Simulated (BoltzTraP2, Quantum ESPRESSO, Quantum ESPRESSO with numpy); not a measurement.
# AlP: Seebeck coefficient, 300 K against p-type doping, fitted and tested on a withheld row

The database entry behind the starting cell differs from later determinations by our own check (0.1 to 0.3 % short, probably kX units), so it need not match the best structure at ambient conditions.

System: AlP, 1 Al and 1 P in the cell, space group F-43m. Cell as run: a = 3.854, b = 3.854, c = 3.854 Å, angles 60.0, 60.0, 60.0°, 2 atoms. From the study “Carriers in AlP”.

Method: DFT PBEsol, scalar-relativistic, plane waves, PseudoDojo norm-conserving pseudopotentials (Quantum ESPRESSO 7.5). Settings shared by all rows: cutoff 44 Ry. Semilocal functionals usually give gaps that are too small, and light masses that are too light along with them. Without spin–orbit coupling the valence top is threefold; the coupling would split off one band and change the heavy-hole masses.

Boltzmann transport in rigid bands with a constant relaxation time, without phonon drag. Mean of the diagonal.

The table, with one value held back:

| p-type doping (cm⁻³) | Seebeck coefficient, 300 K (μV/K) |
| --- | --- |
| 1.000e17 | ? |
| 1.000e18 | 604.4 |
| 3.000e18 | 509.8 |
| 1.000e19 | 406.3 |
| 3.000e19 | 312.3 |
| 1.000e20 | 211.4 |
| 3.000e20 | 126.8 |
| 1.000e21 | 63.9 |

What Seebeck coefficient, 300 K should the row at p-type doping = 1.000e17 cm⁻³ hold? Fit a suitable law to the other rows.

**Law.** For a non-degenerate semiconductor the Seebeck coefficient moves by (k/e) ln 10 = 198 μV/K for each decade of carriers, a straight line in log10 n. Only rows with |S| over 200 μV/K (a picked bound, near the onset of degeneracy) and past any maximum of |S| are used. In symbols, S = c0 + c1 log10 n, with Seebeck coefficient, 300 K in μV/K.

**Fit.** Least squares on 5 rows: the means are 18.9908 for log10 n and 408.84 for the value; the sums about the means are Sxx = 2.50063 and Sxy = -491.852. So c1 = Sxy/Sxx = -196.691 and c0 = 408.84 − c1 × 18.9908 = 4144.15.

```
p-type doping (cm⁻³)  log10 n  computed     fit  computed − fit
            1.000e18       18     604.4  603.71            0.69
            3.000e18   18.477     509.8  509.89           -0.09
            1.000e19       19     406.3  407.02           -0.72
            3.000e19   19.477     312.3  313.20           -0.90
            1.000e20       20     211.4  210.33            1.07
```

The slope is -197 μV/K a decade, 99 % of the non-degenerate 198.

**Prediction.** At p-type doping = 1.000e17 cm⁻³, log10 n = 17, so the law predicts 800.40 μV/K. The computed value is 802.8 μV/K, 2.40 above the prediction (0.3 % of it). The row lies beyond the fitted rows, so this is an extrapolation. The miss is 3.1 times the rms residual of the fit, 0.77.

Wall times in the study that this comes from, which may hold more runs than are used here (Quantum ESPRESSO's pw.x, PBEsol, AlP, 2 atoms, cutoff 44 Ry), all on 8 MPI ranks of Arm Neoverse V2, shared host:

| run | k-mesh | dense mesh | wall time |
| --- | --- | --- | --- |
| SCF | 6×6×6 | – | 1.1 s |
| SCF | 8×8×8 | – | 1.4 s |
| states at fixed density | 20×20×20 | 20×20×20 | 5.5 s |
| bands at fixed density | – | – | 2.9 s |

Each time is that of one step. Some steps read the files of earlier runs, which need not all be listed here.

[Launcher and loader lines and one remark on files are left out of these logs.]

[Logs are printed without paths, hosts, clocks, repeated set-up lines and the standing remarks that a program may print on its own settings, such as how far it seeks lower states.]

[Hosts, paths, dates, database ids (printed as entryN), source tags and the programs' standing remarks are cut or masked in the printed files.]
